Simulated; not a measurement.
# TiTeO (model structure) sheet: optical absorption

Wanted: the polarisability per area and the absorbance of a TiTeO (model structure) sheet. The structure is a model built here, which may or may not match a known phase.

Calculated with an electronic-structure code; DFT, PBE, plane-wave PAW, default files, scalar-relativistic, independent-particle optical response without local fields.

Report form: the programs' logs are mostly left out.

**1. The structure**

The cell holds 3 atoms: 1 Te, 1 Ti and 1 O. Its edges and angles: a = 3.290 Å, b = 3.290 Å, c = 29.432 Å, α = 90.0°, β = 90.0°, γ = 120.0°. All S replaced by O in a single layer of TiTeS. Vacuum lies along c. The height across the vacuum is the one that the program set for its solve, not the one typed.

**2. Relaxation**

Spectra hang on bond lengths, so the cell is first brought to its minimum.

This step: DFT, PBE, plane-wave PAW, default files, scalar-relativistic, relaxation.

input.yaml

```yaml
crystal:
  lattice:
    - [3.2896479, 0.0, 0.0]
    - [-1.64482394, 2.84891865, 0.0]
    - [0.0, 0.0, 19.08473845]
  atoms:
    - { symbol: Te, position: [0.66666667, 0.33333333, 0.573778] }
    - { symbol: Ti, position: [0.0, 0.0, 0.48442442] }
    - { symbol: O, position: [0.33333333, 0.66666667, 0.426222] }
  periodic: [true, true, false]
kpoints:
  mp_grid: { grid: [9, 9, 1] }
scf:
  occupations: { method: fermi_dirac, width: 0.05 }
hamiltonian:
  xc: pbe
  pseudopotentials: { kind: paw }
output:
  forces: true
  stress: true
relax:
  f_tol: 0.02
  max_steps: 50
  cell: {}
```

Run with:

```sh
$ dft run input.yaml --threads 4 --pin off --max-ram 8192MiB --backend cpu --events-out ev --progress --plain --runs-dir out
```

Elapsed: 18 s, on 4 threads of Intel Xeon Platinum 8259CL at 2.50GHz (Skylake/Cascade Lake), shared host; peak memory 0.62 GiB; 62 s of CPU time.

With the open boundary the program solves in a cell lengthened to 29.4 Å along the normal; volumes below are of that cell.

Relaxation path:

```csv
step,energy less that of the first step (eV),largest force component (eV/Å),volume (Å³)
1,0.0000,7.3307,275.84
2,-1.2767,1.5692,278.56
3,-1.3984,0.3451,282.23
4,-1.4069,0.0564,282.26
5,-1.4070,0.0172,282.35
6*,-1.4092,0.0170,282.35
7,-1.4092,0.0022,282.46
8*,-1.4092,0.0022,282.46
```

Relaxation steps marked * repeat the geometry before them on a plane-wave basis chosen anew for their cell, so energy and pressure can jump there.

Forces are held to the 6 operations that the run works with; a distortion that breaks them can't arise in this run.

```csv
cell as run,before,after,change
a (Å),3.290,3.329,+1.2 %
b (Å),3.290,3.329,+1.2 %
```

The atoms that moved most (Å, along periodic axes as changes of fractional coordinates times the final cell, across vacuum about the mean position):

```csv
atom,dx,dy,dz,length
Ti2,0.000,0.000,-0.263,0.263
O3,0.000,0.000,0.203,0.203
Te1,0.000,0.000,0.061,0.061
```

The relaxed structure:

```cif
data_structure
_symmetry_space_group_name_H-M 'P 1'
_symmetry_Int_Tables_number 1
_cell_length_a 3.3289
_cell_length_b 3.3289
_cell_length_c 29.4321
_cell_angle_alpha 90.000
_cell_angle_beta 90.000
_cell_angle_gamma 120.000
_cell_volume 282.46
loop_
_atom_site_label
_atom_site_type_symbol
_atom_site_fract_x
_atom_site_fract_y
_atom_site_fract_z
_atom_site_occupancy
Te1 Te 0.66667 0.33333 0.37411 1
Ti2 Ti 0.00000 0.00000 0.30517 1
O3 O 0.33333 0.66667 0.28326 1
```

The relaxation ends with a largest force component of 0.0022 eV/Å.

**3. Ground state and bands**

First the ground state: is it a metal or has it a gap?

This step: DFT, PBE, plane-wave PAW, default files, scalar-relativistic, ground state.

input.yaml

```yaml
crystal:
  lattice:
    - [3.3288833723, -5.8e-09, 0.0]
    - [-1.6644416811, 2.8828975696, 0.0]
    - [0.0, 0.0, 29.4321353335]
  atoms:
    - { symbol: Te, position: [0.6666666667, 0.3333333333, 0.3741138732] }
    - { symbol: Ti, position: [0.0, 0.0, 0.3051702956] }
    - { symbol: O, position: [0.3333333333, 0.6666666667, 0.2832641303] }
  periodic: [true, true, false]
kpoints:
  mp_grid: { grid: [9, 9, 1] }
  band_path:
    path:
      - [0.0, 0.0, 0.0]
      - [0.5, 0.0, 0.0]
      - [0.33333333, 0.33333333, 0.0]
      - [0.0, 0.0, 0.0]
    npoints: 20
scf:
  occupations: { method: fermi_dirac, width: 0.05 }
  n_extra_bands: 7
hamiltonian:
  xc: pbe
  pseudopotentials: { kind: paw }
output:
  forces: true
  stress: true
  populations: true
  write_bands: true
  write_density: true
  write_potential: true
  elf: true
  volumetric_format: npy
```

Elapsed: 7.2 s, on 4 threads; peak memory 0.71 GiB.

This step gave:

| Item | Value |
| --- | --- |
| free energy | -10049.6466 eV |
| Fermi energy | -3.794 eV |
| electrons | 34 |
| symmetry operations | 6 |
| gap on the path | 0 eV |

There are states at the Fermi level within the smearing, so the occupations stay smeared and the carriers get a Drude term.

Electronic bands along the path, in eV, zero at the Fermi level; # counts the bands kept:

```csv
point,#4,#5,#6,#7,#8,#9,#10,#11
Γ,-5.84,-3.70,0.16,0.16,0.99,1.56,1.56,2.32
halfway,-5.34,-3.06,-2.58,-0.57,0.34,1.27,1.50,2.22
M,-5.29,-4.55,-2.73,-1.03,0.49,0.64,1.13,2.33
halfway,-5.31,-4.56,-2.86,-2.31,0.24,0.55,1.33,1.86
K,-5.62,-4.51,-3.66,-2.85,0.08,0.75,0.87,1.89
halfway,-5.19,-3.23,-2.67,-1.27,0.38,0.74,1.67,2.20
Γ,-5.84,-3.70,0.16,0.16,0.99,1.56,1.56,2.32
```

Electrostatic potential energy in the ca plane at fractional y = 0.000, with atoms of Ti within 0.2 Å of it. With pseudopotentials it is smooth inside the atoms' cores, unlike the true potential.

Ten even steps from '0' (-33 eV) to '9' (0 eV), each cell a mean:
```
99999999999999986200016899999999999999999999
99999999999999998510147888899999999999999999
99999999999999998765678766789999999999999999
99999999999999999888888643589999999999999999
99999999999999999888888633579999999999999999
99999999999999999877788755689999999999999999
99999999999999998642368877889999999999999999
99999999999999987300027888999999999999999999
99999999999999986100006899999999999999999999
```
Atoms in or near the plane, at fractional coordinates: Ti at (0.31, 0.00).

Valence density in the ca plane at fractional y = 0.000, with atoms of Ti within 0.2 Å of it. It is the smooth field of the valence electrons, not physical close to the nuclei.

Values in units of 1e0 e/Å³, 5 rows by 16 columns, each cell a mean:
```
0.0 0.0 0.0 0.0 0.0 0.0 2.2 3.8 0.2 0.1 0.0 0.0 0.0 0.0 0.0 0.0
0.0 0.0 0.0 0.0 0.0 0.1 0.3 0.3 0.3 0.4 0.1 0.0 0.0 0.0 0.0 0.0
0.0 0.0 0.0 0.0 0.0 0.1 0.3 0.2 0.4 0.5 0.1 0.0 0.0 0.0 0.0 0.0
0.0 0.0 0.0 0.0 0.0 0.0 0.5 0.7 0.3 0.3 0.1 0.0 0.0 0.0 0.0 0.0
0.0 0.0 0.0 0.0 0.0 0.0 3.1 5.3 0.2 0.1 0.0 0.0 0.0 0.0 0.0 0.0
```
Atoms in or near the plane, at fractional coordinates: Ti at (0.31, 0.00).

**4. Spectrum**

The spectrum is a sum over vertical transitions between filled and empty bands at the fixed density, so many empty bands are needed.

This step: DFT, PBE, plane-wave PAW, default files, scalar-relativistic, independent-particle optical response without local fields.

input.yaml, the sections that differ from step 3:

```yaml
kpoints:
  mp_grid: { grid: [12, 12, 1] }
scf:
  occupations: { method: fermi_dirac, width: 0.05 }
output:
  optics:
    e_range: [0, 20]
    de: 0.05
    sigma: 0.05
    drude_damping: 0.03
    nscf_kmesh: { grid: [21, 21, 1] }
    bands: { spectra_wanted_up_to: 20 }
# crystal, hamiltonian: as in step 3
```

Elapsed: 2.1 min, on 4 threads; peak memory 1.9 GiB.

Numbers from this step:

```
strongest absorbance peak                           : 1.859 eV
peak absorbance                                     : 20.21 %
bands summed                                        : 115
spectra valid up to                                 : 27.83 eV
program's estimate of the k-sum error in Im epsilon : 0.12 %
electrons in the f-sum                              : 23.49
```

The absorbance of the free sheet, E ∥ x or y has structure finer than the step of the table below, so its rows give means over 1 eV, whole bins alone (the curve runs from 0.3 to 20 eV). Peaks (eV: height): 0.8: 14.1, 1.9: 20.2, 3.0: 14.0, 3.7: 12.2, 4.8: 15.0, 6.7: 13.6, 7.6: 18.9.

The absorbance of the free sheet, E ∥ x or y by photon energy; means over each step:

photon energy (eV), absorbance of the free sheet, E ∥ x or y (%) and a bar from the least value:
```
        1        7.2 ############
        2       10.2 ####################
        3        8.2 ###############
        4        7.0 ############
        5        9.8 ###################
        6        7.0 ############
        7       11.7 ########################
        8       14.2 ##############################
        9        6.9 ###########
       10        5.1 #######
       11        4.7 ######
       12        4.8 ######
       13        4.0 ####
       14        3.8 ####
       15        3.4 ###
       16        3.0 ##
       17        2.6 #
       18        2.3 
       19        2.3
```

The Im polarisability per area, E ∥ x or y has structure finer than the step of the table below, so its rows give means over 0.5 eV, whole bins alone (the curve runs from 0.3 to 20 eV). Peaks (eV: height): 0.75: 34.6, 1.85: 21.8, 2.95: 8.71, 4.80: 5.81.

Table of Im polarisability per area, E ∥ x or y by photon energy; means over each step:

photon energy (eV), Im polarisability per area, E ∥ x or y (Å) and a bar:
```
      1.0       17.4 ##############################
      1.5        8.1 ##############
      2.0       12.4 #####################
      2.5        4.0 #######
      3.0        5.8 ##########
      3.5        4.3 #######
      4.0        3.0 #####
      4.5        2.4 ####
      5.0        3.8 ######
      5.5        3.0 #####
      6.0        1.8 ###
      6.5        2.1 ###
      7.0        2.8 ####
      7.5        3.9 ######
      8.0        3.4 ######
      8.5        2.0 ###
      9.0        1.2 ##
      9.5        0.9 #
     10.0        0.9 #
     10.5        0.8 #
     11.0        0.7 #
     11.5        0.7 #
     12.0        0.6 #
     12.5        0.6 #
     13.0        0.5 #
     13.5        0.5 #
     14.0        0.4 
     14.5        0.4 
     15.0        0.4 
     15.5        0.3 
     16.0        0.3 
     16.5        0.3 
     17.0        0.3 
     17.5        0.2 
     18.0        0.2 
     18.5        0.2 
     19.0        0.2 
     19.5        0.2
```

Table of Re polarisability per area, E ∥ x or y by photon energy:

```csv
photon energy (eV),"Re polarisability per area, E ∥ x or y (Å)"
0.5,14.5
1.0,-3.93
1.5,6.45
2.0,-7.42
2.5,-0.661
3.0,-2.25
3.5,-0.411
4.0,-1.54
4.5,1.33
5.0,-0.159
5.5,-0.914
6.0,-0.745
6.5,0.849
7.0,1.00
7.5,0.462
8.0,-1.98
8.5,-2.56
9.0,-1.65
9.5,-1.51
10.0,-1.19
10.5,-1.10
11.0,-0.865
11.5,-0.833
12.0,-0.853
12.5,-0.863
13.0,-0.689
13.5,-0.712
14.0,-0.614
14.5,-0.593
15.0,-0.647
15.5,-0.558
16.0,-0.511
16.5,-0.488
17.0,-0.477
17.5,-0.419
18.0,-0.415
18.5,-0.379
19.0,-0.331
19.5,-0.342
20.0,-0.324
```

**5. Results**

| Quantity | Value |
| --- | --- |
| gap on the path | 0 eV |
| strongest absorbance peak | 1.86 eV |
| peak absorbance | 20.2 % |

At this level (PBE, independent particles) the TiTeO sheet is metallic or nearly so and absorbs 7.1 % of green light at normal incidence. In the base run the highest peak of the absorbance, the carriers’ rise at the lowest energies apart, is 20.2 % of normally incident light, at 1.86 eV (E ∥ x, up to 20 eV). The carriers' damping of 0.03 eV is typed, not computed; it shapes the response at the lowest energies. The run has no spin polarisation; magnetic order or correlation, untested here, could change the spectrum. Spin-orbit coupling is left out although heavy atoms are present. In the base run the cell is 29.4 Å high, and the in-plane polarisability is (ε − 1) times that height over 4π; a run in another cell uses its own height. Bands touch or overlap by little at this level, so the carriers are few and their weight hangs on smearing, mesh and functional. The Fermi-Dirac width of 0.05 eV acts as an electron temperature of 580 K in the carriers' term.

[Logs are printed without paths, hosts, clocks, repeated set-up lines and the standing remarks that a program may print on its own settings, such as how far it seeks lower states.]

[Hosts, paths, dates, database ids (printed as entryN), source tags and the programs' standing remarks are cut or masked in the printed files.]
